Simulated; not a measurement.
## NiI2: parallel and opposed starts

Wanted: the moments of NiI2 and the energy of each order that was tried.

Calculated with an electronic-structure code; PBE with U = 6 eV on Ni d; plane-wave spin-polarised DFT, collinear, default PAW files, self-consistent single point.

The database entry behind the starting cell differs from later determinations by our own check (an axis about 0.9 % short against later determinations), so it need not match the best structure at ambient conditions.

## (1) The structure

It takes space group R-3m (No. 166, trigonal). Conventional cell: a = 3.892 Å, b = 3.892 Å, c = 19.634 Å, α = 90.00°, β = 90.00°, γ = 120.00°. Nearest to Ni lie 6 I at 2.78 Å. Nearest to I lie 3 Ni at 2.78 Å. Farther neighbours and most contacts between anions are not listed.

## (2) Order 1, typed as ferro +

The first start has every moment pointing the same way.

The input, input.yaml:

```yaml
crystal:
  lattice:
    - [1.946, 1.1235236238, 6.5446666667]
    - [-1.946, 1.1235236238, 6.5446666667]
    - [0.0, -2.2470472477, 6.5446666667]
  atoms:
    - { symbol: Ni, position: [0.0, 0.0, 0.0], spin: 2.0 }
    - { symbol: I, position: [0.25, 0.25, 0.25] }
    - { symbol: I, position: [0.75, 0.75, 0.75] }
magnetization:
  spin_polarized: true
kpoints:
  mp_grid: { grid: [8, 8, 8] }
hamiltonian:
  xc: pbe
  hubbard: { sites: [{ species: Ni, l: d, u_eff: 6.0 }] }
scf:
  occupations: { method: fermi_dirac, width: 0.1 }
checkpoint:
  write: ground.run
  compress: false
  write_wavefunctions: false
  write_every: 100000
output:
  write_density: true
  write_potential: true
  elf: true
  volumetric_format: npy
```

Started as:

```bash
> dft run input.yaml --threads 2 --pin off --max-ram 5120MiB --backend cpu --events-out ev --progress --plain --runs-dir out
```

Numbers of over 12 decimals in the logs are rounded to 6 here.

Output:

```text
basis.fft_grid_basis auto: the FFT boxes are laid along the combinations [[1, -1, 0], [0, 1, 0], [0, -1, 1]] of the cell's own vectors, 3.892, 6.920 and 3.892 Å long. The dense box has 27×48×27 points. Along the cell's own vectors, as sized, it would have 48×48×48, 3.16 times as many. Of the 12 symmetry operations that the crystal satisfies within crystal.symmetry.tolerance (time reversal apart; of a slab, those that [...]
Ni: projections on atomic orbitals take those of the free atom [Ne] 3s2 3p6 3d8 4s2, of charge +0.00 (hamiltonian.pseudopotentials.projection_atoms); the dataset's partial waves leave at most 1.6e-6 of an orbital's norm unspanned inside its sphere
I: projections on atomic orbitals take those of the free atom [Kr] 4d10 5s2 5p5, of charge +0.00 (hamiltonian.pseudopotentials.projection_atoms); the dataset's partial waves leave at most 9.4e-6 of an orbital's norm unspanned inside its sphere
Engine: dft, aarch64-unknown-linux-gnu
Pseudopotentials: kind: paw
Pseudopotential: Ni, paw, valence charge 18, recommended cutoff 420 eV (normal), Ni.paw
Pseudopotential: I, paw, valence charge 17, recommended cutoff 420 eV (normal), I.paw
Functional definition: PBE
  parameter kappa = 0.804
  parameter beta = 0.066725
  exchange = pbe_x(kappa = kappa, mu = beta*pi^2/3)
  correlation = pbe_c(beta = beta)
Crystal: 3 atoms, lattice volume = 85.855 Å³
Basis set: ecut = 420 eV, 1713 PW (Γ), FFT grids on a1−a2, a2, −a2+a3
Bands: 33, of which v1, the nominal top of the filled ones, is band 26 counted from 1 (25 counted from 0)
Symmetry: 12 space group operations
Space group: R-3m (ITA 166), of the structure as read, at distance tolerance 4.4e-5 Å
Magnetic group: BNS 166.97 (UNI 1327), of the structure as read, at distance tolerance 4.4e-5 Å
k-points: 65 of 512
Non-local potential: Ni, projectors of the file, l = 0: 3, l = 1: 2, l = 2: 3, l = 3: 1
Non-local potential: I, projectors of the file, l = 0: 2, l = 1: 2, l = 2: 2, l = 3: 2
PAW form: soft (Blöchl's): semilocal exchange-correlation on the pseudo side does not see the compensation charge
PAW one-centre angular grid: Ni, 590 points (default); XC on 64 Gauss nodes
PAW one-centre angular grid: I, 590 points (default); XC on 64 Gauss nodes
Initial density: superposition of atomic densities (chi_scale 0.1, normalization cell, long waves kept (reshape's long-wave potential 0.11 eV rms))
Starting moments: Σ|m| = 2 μB on 1 of 3 sites
Initial wavefunctions: pseudopotential atomic-orbital guess
Functional: x = pbe(κ = 0.804, μ = 0.219515), c = pbe(β = 0.066725)
SCF iter   1: F=—  HF=-20870.207658 eV  |F-HF|=—  |Δ(HF+E_count)|=         —  Δρ=2.05e-1 (↑2.78e-2 ↓2.05e-1)  dr2=4.91e1  dr2_m=6.71e0  M=0.282 μB ∫|m|=0.306 μB  β_m=0.30  ethr=3.10e-3  ⟨swp⟩=7.9  Hψ=19637  notcnv=0
preconditioner: auto → Kerker (q_TF=auto, 2.510 Å⁻¹)  [metal: Δε(μ)=0.017 eV  Ē_g=11.811 eV  σ=0.100 eV  W_gap=0.04  n_scr=28 (ndim 8)  ℏωp=19.6 eV  f_vac=0.045  D(μ)=3.61/eV (n_scr^D=28)]
spin=Collinear: Kerker preconditioning applied to the charge; magnetization (m = ρ↑ − ρ↓) channel mixes plain (no charge-response kernel on spin).
SCF iter   2: F=—  HF=-20864.410055 eV  |F-HF|=—  |Δ(HF+E_count)|=    5.80e0  Δρ=5.76e-2 (↑3.41e-2 ↓5.76e-2)  dr2=7.53e0  dr2_m=1.27e0  M=0.986 μB ∫|m|=1.028 μB  β_m=0.30  ethr=3.10e-3  ⟨swp⟩=3.3  Hψ=11348  notcnv=0  defer=164
SCF iter   3: F=—  HF=-20863.568775 eV  |F-HF|=—  |Δ(HF+E_count)|=   8.41e-1  Δρ=2.49e-2 (↑2.33e-2 ↓2.49e-2)  dr2=2.42e0  dr2_m=2.46e-1  M=1.322 μB ∫|m|=1.359 μB  β_m=0.30  ethr=3.10e-3  ⟨swp⟩=3.1  Hψ=6146  notcnv=0  defer=166
SCF iter   4: F=—  HF=-20863.265610 eV  |F-HF|=—  |Δ(HF+E_count)|=   3.03e-1  Δρ=2.06e-2 (↑7.84e-3 ↓2.06e-2)  dr2=2.80e-1  dr2_m=1.29e-1  M=1.743 μB ∫|m|=1.770 μB  β_m=1.00  ethr=3.10e-3  ⟨swp⟩=3.1  Hψ=9514  notcnv=0  defer=167
SCF iter   5: F=—  HF=-20863.639277 eV  |F-HF|=—  |Δ(HF+E_count)|=   3.74e-1  Δρ=2.70e-2 (↑4.37e-3 ↓2.70e-2)  dr2=6.93e-1  dr2_m=1.37e-1  M=1.964 μB ∫|m|=2.017 μB  β_m=1.00  ethr=5.39e-4  ⟨swp⟩=2.5  Hψ=8177  notcnv=0  defer=169
SCF iter   6: F=—  HF=-20864.147446 eV  |F-HF|=—  |Δ(HF+E_count)|=   5.08e-1  Δρ=7.60e-2 (↑1.37e-2 ↓7.60e-2)  dr2=6.50e0  dr2_m=8.03e-1  M=1.520 μB ∫|m|=1.584 μB  β_m=0.30  ethr=5.39e-4  ⟨swp⟩=4.5  Hψ=9714  notcnv=0  defer=168
SCF iter   7: F=—  HF=-20863.787666 eV  |F-HF|=—  |Δ(HF+E_count)|=   3.60e-1  Δρ=1.90e-2 (↑4.99e-3 ↓1.90e-2)  dr2=3.13e-1  dr2_m=9.84e-2  M=1.978 μB ∫|m|=2.032 μB  β_m=1.00  ethr=5.39e-4  ⟨swp⟩=4.3  Hψ=10045  notcnv=0  defer=167
SCF iter   8: F=—  HF=-20863.922998 eV  |F-HF|=—  |Δ(HF+E_count)|=   1.35e-1  Δρ=5.29e-3 (↑3.16e-3 ↓5.29e-3)  dr2=8.06e-2  dr2_m=1.01e-3  M=1.984 μB ∫|m|=2.035 μB  β_m=1.00  ethr=5.39e-4  ⟨swp⟩=2.2  Hψ=6770  notcnv=0  defer=163
SCF iter   9: F=—  HF=-20864.074910 eV  |F-HF|=—  |Δ(HF+E_count)|=   1.52e-1  Δρ=8.15e-3 (↑2.60e-3 ↓8.15e-3)  dr2=1.10e-1  dr2_m=6.42e-3  M=1.992 μB ∫|m|=2.043 μB  β_m=1.00  ethr=1.55e-4  ⟨swp⟩=1.9  Hψ=4867  notcnv=0  defer=162
SCF iter  10: F=—  HF=-20864.169663 eV  |F-HF|=—  |Δ(HF+E_count)|=   9.48e-2  Δρ=1.17e-2 (↑4.97e-3 ↓1.17e-2)  dr2=2.29e-1  dr2_m=9.01e-3  M=1.997 μB ∫|m|=2.047 μB  β_m=1.00  ethr=1.55e-4  ⟨swp⟩=1.0  Hψ=5107  notcnv=0  defer=162
[...]
spin-set hold released at iteration 12 (site moments contracting): the magnetisation degrees of freedom join the quasi-Newton model from the next iteration; the mixer history was flushed
[...]
SCF iter  17: F=—  HF=-20864.310748 eV  |F-HF|=—  |Δ(HF+E_count)|=   1.81e-4  Δρ=1.59e-4 (↑1.07e-4 ↓1.59e-4)  dr2=6.25e-5  dr2_m=2.71e-6  M=1.999 μB ∫|m|=2.044 μB  β_m=0.95  ethr=8.97e-7  ⟨swp⟩=2.0  Hψ=5201  notcnv=0  defer=165
SCF iter  18: F=—  HF=-20864.310756 eV  |F-HF|=—  |Δ(HF+E_count)|=   8.04e-6  Δρ=1.90e-4 (↑4.41e-5 ↓1.90e-4)  dr2=5.20e-5  dr2_m=4.97e-6  M=1.999 μB ∫|m|=2.045 μB  β_m=0.97  ethr=1.20e-7  ⟨swp⟩=2.0  Hψ=7366  notcnv=0  defer=165
SCF iter  19: F=—  HF=-20864.310761 eV  |F-HF|=—  |Δ(HF+E_count)|=   4.52e-6  Δρ=2.71e-5 (↑1.31e-5 ↓2.71e-5)  dr2=1.07e-6  dr2_m=1.46e-7  M=1.999 μB ∫|m|=2.044 μB  β_m=0.98  ethr=1.00e-7  ⟨swp⟩=2.0  Hψ=5293  notcnv=0  defer=165
SCF iter  20: F=—  HF=-20864.310762 eV  |F-HF|=—  |Δ(HF+E_count)|=   8.66e-7  Δρ=2.06e-5 (↑6.40e-6 ↓2.06e-5)  dr2=5.94e-7  dr2_m=4.99e-8  M=1.999 μB ∫|m|=2.044 μB  β_m=0.99  ethr=2.07e-9  ⟨swp⟩=2.0  Hψ=7351  notcnv=0  defer=165
SCF iter  21: F=-20864.310762 eV  HF=-20864.310762 eV  |F-HF|=2.71e-8  |Δ(HF+E_count)|=   1.23e-7  Δρ=3.51e-6 (↑2.51e-6 ↓3.51e-6)  dr2=2.17e-8  dr2_m=1.80e-9  M=1.999 μB ∫|m|=2.044 μB  ethr=1.92e-10  ⟨swp⟩=10.2  Hψ=19925  notcnv=0
SCF 1 converged in 21 iterations: F = -20864.310762 eV  dr2 = 2.17e-8
  greatest PAW one-centre occupation: 1.002 electrons in one spin orbital (limit 2), on the Ni atom at site 0 (counted from 0), in its partial waves of l = 1
Symmetry: 6 space group operations
k-points: 90 of 512
Initial density: read from a saved state, or passed on in memory by an earlier SCF of this step, an earlier step, the calling program or the single point that the run made first
Starting moments: Σ|m| = 2 μB on 1 of 3 sites; this step starts from the density that it was given
Initial wavefunctions: those read from a saved state, or passed on in memory by an earlier step or the calling program
iter 1 solved again at ethr=4.21e-11 eV; its pass at ethr=1.92e-6 eV (dr2=2.19e-8 eV) is discarded
SCF iter   1: F=—  HF=-20864.310762 eV  |F-HF|=—  |Δ(HF+E_count)|=         —  Δρ=3.51e-6 (↑2.51e-6 ↓3.51e-6)  dr2=2.19e-8  dr2_m=1.81e-9  M=1.999 μB ∫|m|=2.044 μB  ethr=4.21e-11  ⟨swp⟩=1.0  Hψ=29810  notcnv=0
preconditioner: auto → Resta (q_TF=auto, 2.510 Å⁻¹)  ε∞=4.2  [insulator: Δε(μ)=1.032 eV  Ē_g=10.952 eV  σ=0.100 eV  W_gap=0.99  n_scr=28 (ndim 8)  ℏωp=19.6 eV  f_vac=0.061  D(μ)=0.01/eV (n_scr^D=0)  ε∞_Penn≈4.2]
spin=Collinear: Resta preconditioning applied to the charge; magnetization (m = ρ↑ − ρ↓) channel mixes plain (no charge-response kernel on spin).
SCF iter   2: F=—  HF=-20864.308716 eV  |F-HF|=—  |Δ(HF+E_count)|=   2.05e-3  Δρ=2.65e-3 (↑7.52e-4 ↓2.65e-3)  dr2=1.05e-2  dr2_m=7.42e-4  M=1.999 μB ∫|m|=2.043 μB  ethr=1.92e-6  ⟨swp⟩=1.3  Hψ=26664  notcnv=0
SCF iter   3: F=—  HF=-20864.310749 eV  |F-HF|=—  |Δ(HF+E_count)|=   2.03e-3  Δρ=4.08e-5 (↑1.83e-5 ↓4.08e-5)  dr2=5.76e-6  dr2_m=3.79e-7  M=1.999 μB ∫|m|=2.044 μB  ethr=1.92e-6  ⟨swp⟩=1.0  Hψ=12626  notcnv=0
SCF iter   4: F=-20864.310762 eV  HF=-20864.310762 eV  |F-HF|=2.99e-9  |Δ(HF+E_count)|=   1.25e-5  Δρ=2.52e-6 (↑4.94e-7 ↓2.52e-6)  dr2=5.30e-9  dr2_m=1.28e-9  M=1.999 μB ∫|m|=2.044 μB  ethr=1.92e-10  ⟨swp⟩=1.7  Hψ=12760  notcnv=0
SCF 2 converged in 4 iterations: F = -20864.310762 eV  dr2 = 5.30e-9
an SCF along what the orbitals of the run's state read of its open shells (or to have them read: on a GPU, or by another smearing), with 6 of the crystal's symmetry operations given up (90 k-points in place of 65), reached no lower state that the run goes on to. This is no proof of a minimum
SCF converged after 21 iterations
Magnetization: 1.9989 μB (26.9994 up, 25.0006 down)
Absolute magnetization: 2.0438 μB (∫|ρ↑−ρ↓|, with the PAW one-centre terms)
Spin contamination: 0.0037 ħ² per cell (⟨S²⟩ above its minimum at these occupations)
Per-site moments (μB) at R_I (Å): [(1.535421, 1.146591), (0.148799, 1.146591), (0.148799, 1.146591)]
Free energy (F): -20864.310762 eV
Harris-Foulkes:  -20864.310762 eV  (|F-HF|=2.71e-8)
Internal energy: -20864.309846 eV  (E = F + TS)
E sigma→0 (E₀):  -20864.310304 eV
Entropy (-TS):   -0.000916 eV (-0.305 meV/atom)
Fermi energy:    8.727958 eV
--- Per-component energies (eV) ---
  E_band       = -1177.988016
  E_kinetic    = 654.015595
  E_local      = -9001.723412  (includes V_loc(G=0)·N_el)
  E_nonlocal   = 460.420167
  E_hartree    = 4229.033921
  E_xc         = -338.126551
  E_vxc        = -362.779924  (∫ρ·V_xc dr)
  E_hubbard    = 1.206824  (on-site DFT+U / exact-exchange correction)
  E_vhub       = -22.998375  (the Hubbard potential's part of the band-sum identity)
  E_paw        = -11265.462820  (= ΣΔE_a)
  E_vpaw       = -1362.988932  (= ΣTr[D̂ρ^β])
  E_aug_tail   = 0.000498  (compensation charges beyond the density's cutoff)
  E_ewald      = -5603.674067
  E_smearing   = -0.000916  (= −TS)
  E_closure    = 0.000000  (closes the sum)
  Σ components = -20864.310762   (vs F -20864.310762, Δ=0.00e0)
--- Band table (eV; the first three rows and the last of 130) ---
  k-point 0 ↑: bands = [... 22 lower, 7.7664, 7.9362, 7.9362, 8.0297, 8.0297, 11.8695, 12.9663, 14.7405, ... 3 higher]
  k-point 1 ↑: bands = [... 22 lower, 6.9616, 7.3063, 7.6494, 7.8017, 7.9769, 12.5162, 13.5807, 14.3766, ... 3 higher]
  k-point 2 ↑: bands = [... 22 lower, 5.5223, 6.0295, 7.1378, 7.5945, 7.7559, 12.3224, 13.9385, 15.1011, ... 3 higher]
  k-point 64 ↓: bands = [... 22 lower, 6.9736, 7.8984, 7.8984, 9.9715, 9.9715, 13.3543, 13.4765, 15.1566, ... 3 higher]
Occupation matrices written to <dir>
```

Run time: 49 s. Hardware: 2 threads of Arm Neoverse V2, shared host; peak memory 1.4 GiB.

Reading the cycles: dr2 is the Hartree energy of the density residual (eV), the measure of convergence; HF is the Harris–Foulkes estimate of the energy, which meets the free energy F at convergence.

Site moment by atom:

| atom | site moment (μB) |
| --- | --- |
| Ni1 | 1.54 |
| I2 | 0.15 |
| I3 | 0.15 |

The run ends ferromagnetic, with moments up to 1.54 μB.

Spin density in the ac plane of the conventional cell at fractional y = 0.000, with atoms of Ni and I within 0.2 Å of it.

Values in e/Å³, 24 rows by 14 columns, each cell a mean:
```
1.3 0.7 0.2 0.0 0.0 0.0 0.0 0.0 0.0 0.0 0.0 0.1 0.3 1.0
0.0 0.0 0.0 0.0 0.0 0.0 0.0 0.0 0.0 0.0 0.0 0.0 0.0 0.0
0.0 0.0 0.0 0.0 0.0 0.0 0.0 0.0 0.0 0.0 0.0 0.0 0.0 0.0
0.0 0.0 0.0 0.0 0.0 0.0 0.0 0.0 0.0 0.0 0.0 0.0 0.0 0.0
0.0 0.0 0.0 0.0 0.0 0.0 0.0 0.0 0.0 0.0 0.0 0.0 0.0 0.0
0.0 0.0 0.0 0.0 0.0 0.0 0.0 0.0 0.0 0.0 0.0 0.0 0.0 0.0
0.0 0.0 0.0 0.0 0.0 0.0 0.0 0.0 0.0 0.0 0.0 0.0 0.0 0.0
0.0 0.0 0.0 0.0 0.0 0.0 0.0 0.0 0.0 0.0 0.0 0.0 0.0 0.0
0.0 0.0 0.0 0.0 0.0 0.0 0.0 0.0 0.0 0.0 0.0 0.0 0.0 0.0
0.0 0.0 0.0 0.0 0.0 0.0 0.0 0.0 0.0 0.0 0.0 0.0 0.0 0.0
0.0 0.0 0.0 0.0 0.0 0.0 0.0 0.0 0.0 0.0 0.0 0.0 0.0 0.0
0.0 0.0 0.0 0.0 0.0 0.0 0.0 0.0 0.0 0.0 0.0 0.0 0.0 0.0
0.0 0.0 0.0 0.0 0.0 0.0 0.0 0.0 0.0 0.0 0.0 0.0 0.0 0.0
0.0 0.0 0.0 0.0 0.0 0.0 0.0 0.0 0.0 0.0 0.0 0.0 0.0 0.0
0.0 0.0 0.0 0.0 0.0 0.0 0.0 0.0 0.0 0.0 0.0 0.0 0.0 0.0
0.0 0.0 0.0 0.0 0.0 0.0 0.0 0.0 0.0 0.0 0.0 0.0 0.0 0.0
0.0 0.0 0.0 0.0 0.0 0.0 0.0 0.0 0.0 0.0 0.0 0.0 0.0 0.0
0.0 0.0 0.0 0.0 0.0 0.0 0.0 0.0 0.0 0.0 0.0 0.0 0.0 0.0
0.0 0.0 0.0 0.0 0.0 0.0 0.0 0.0 0.0 0.0 0.0 0.0 0.0 0.0
0.0 0.0 0.0 0.0 0.0 0.0 0.0 0.0 0.0 0.0 0.0 0.0 0.0 0.0
0.0 0.0 0.0 0.0 0.0 0.0 0.0 0.0 0.0 0.0 0.0 0.0 0.0 0.0
0.0 0.0 0.0 0.0 0.0 0.0 0.0 0.0 0.0 0.0 0.0 0.0 0.0 0.0
0.0 0.0 0.0 0.0 0.0 0.0 0.0 0.0 0.0 0.0 0.0 0.0 0.0 0.0
2.4 1.2 0.2 0.0 0.0 0.0 0.0 0.0 0.0 0.0 0.0 0.1 0.5 1.7
```
Columns run along a (3.9 Å), rows up along c (19.6 Å), edges of the conventional cell, whose origin can differ from the input's. Atoms in or near the plane, at fractional coordinates: Ni at (0.00, 0.00), I at (0.00, 0.25), I at (0.00, 0.75).

Valence density in the ac plane of the conventional cell at fractional y = 0.000, with atoms of Ni and I within 0.2 Å of it. It is the smooth field of the valence electrons, not physical close to the nuclei.

Ten steps, logarithmic in the rise over the least value, from '_' (0 e/Å³) to '@' (26 e/Å³), each cell a mean:
```
%%##==....________....::++%%
..____................______
________............________
____________________________
::::....______________....::
%%##++::..________..::--**##
##**==::....______..::--++##
........____....____........
__________..........________
________....::::......______
__________..........________
____________________________
____________________________
________............________
________......::....________
__________........__________
::::......__________......::
%%##++::....______..::--**##
##**==::..________..::--++##
......__________________....
____________________________
________............________
............................
@@%%++::..__________..--**@@
```
Columns run along a (3.9 Å), rows up along c (19.6 Å), edges of the conventional cell, whose origin can differ from the input's. Atoms in or near the plane, at fractional coordinates: Ni at (0.00, 0.00), I at (0.00, 0.25), I at (0.00, 0.75).

ELF in the ac plane of the conventional cell at fractional y = 0.000, with atoms of Ni and I within 0.2 Å of it. It is the smooth field of the valence electrons, not physical close to the nuclei.

Ten even steps from '0' (0.01) to '9' (0.71), each cell a mean:
```
54223444432235
11257999997321
00247999996310
21112345431112
99985200136899
55799621489865
56798621379875
76653211124566
00123444432110
00258999986310
00158999986310
00012333321000
00023455542100
00258999997310
00147899986310
11112333322111
77764211235777
45799621489864
56899621389976
98863100025789
10013566642100
00258999997410
22247899886322
75322333332246
```
Columns run along a (3.9 Å), rows up along c (19.6 Å), edges of the conventional cell, whose origin can differ from the input's. Atoms in or near the plane, at fractional coordinates: Ni at (0.00, 0.00), I at (0.00, 0.25), I at (0.00, 0.75).

[end of part 1 of 2]

[Logs and program files are shortened in this print: banners, set-up blocks, solver, clock and traceback lines can be left out without a mark of their own.]

[Logs are printed without paths, hosts, clocks, repeated set-up lines and the standing remarks that a program may print on its own settings, such as how far it seeks lower states.]

[Hosts, paths, dates, database ids (printed as entryN), source tags and the programs' standing remarks are cut or masked in the printed files.]

[Where a cell is said to come from a database of computed structures, the database is the Materials Project.]
